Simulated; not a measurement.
Entries from a set of simulations; values are calculated unless marked as measured.

## Lattice dynamics of CeMg (Pm-3m)

The structure is cubic, space group Pm-3m (No. 221). Conventional cell: a = 3.752 Å, b = 3.752 Å, c = 3.752 Å, α = 90.00°, β = 90.00°, γ = 90.00°. Nearest to Ce lie 8 Mg at 3.25 Å. Nearest to Mg lie 8 Ce at 3.25 Å. Farther neighbours are not listed.

```
Ce Mg
1.0
     3.75199    0.00000    0.00000
     0.00000    3.75199    0.00000
     0.00000    0.00000    3.75199
Ce Mg
1 1
Cartesian
  1.8760 1.8760 1.8760
  0.0000 0.0000 0.0000
```

- method: DFT PBEsol, scalar-relativistic, plane waves, PAW
- program: unnamed code
- settings of one run: cutoff 420 eV, 12×12×12 k-mesh, 4×4×4 q-mesh, Methfessel-Paxton occupations, smearing width 0.2 eV
- cost: 5 runs, 7.6 min in all on 4 threads of Intel Xeon Platinum 8488C (Sapphire Rapids), shared host (the runs of this entry)
- notes: This run has no spin polarisation, although Ce can carry a moment. With no gap, or one that is small against the smearing, the frequencies hang on the k mesh and the smearing, most of all near Kohn anomalies. The phonon runs are without spin polarisation, although Ce often carries a moment. The 4f shell is treated without a U, so valence and screening may be off. Spin-orbit coupling is left out, which can matter for the heavy elements here. These are harmonic frequencies at zero temperature: anharmonic shifts, linewidths and thermal expansion are left out.
- space group after relaxation (within 0.01 Å): Pm-3m
- volume per atom: 26.4 Å³
- electronic character: no gap on this mesh
- highest optical mode at the zone centre (no LO-TO term): 227 cm⁻¹
- lowest optical zone-centre mode: 227 cm⁻¹
- lowest mode on the q mesh (acoustic modes at Γ apart): 5.6 cm⁻¹
- highest frequency on the path or at a solved wavevector: 232 cm⁻¹
- zero-point energy per atom: 27.1 meV
- heat capacity at 300 K: 23.7 J/(mol atoms K)
- vibrational entropy at 300 K: 39.2 J/(mol atoms K)
- Debye temperature (second moment): 306 K
- imaginary modes on the 4×4×4 q mesh: none

The structure is a minimum as far as tested: no mode is imaginary at the 10 irreducible wavevectors of the 4×4×4 mesh, and the softest away from the acoustic zeros lies at 6 cm⁻¹. The optical modes at Γ form one degenerate level at 227 cm⁻¹.

[Logs are printed without paths, hosts, clocks, repeated set-up lines and the standing remarks that a program may print on its own settings, such as how far it seeks lower states.]

[Hosts, paths, dates, database ids (printed as entryN), source tags and the programs' standing remarks are cut or masked in the printed files.]
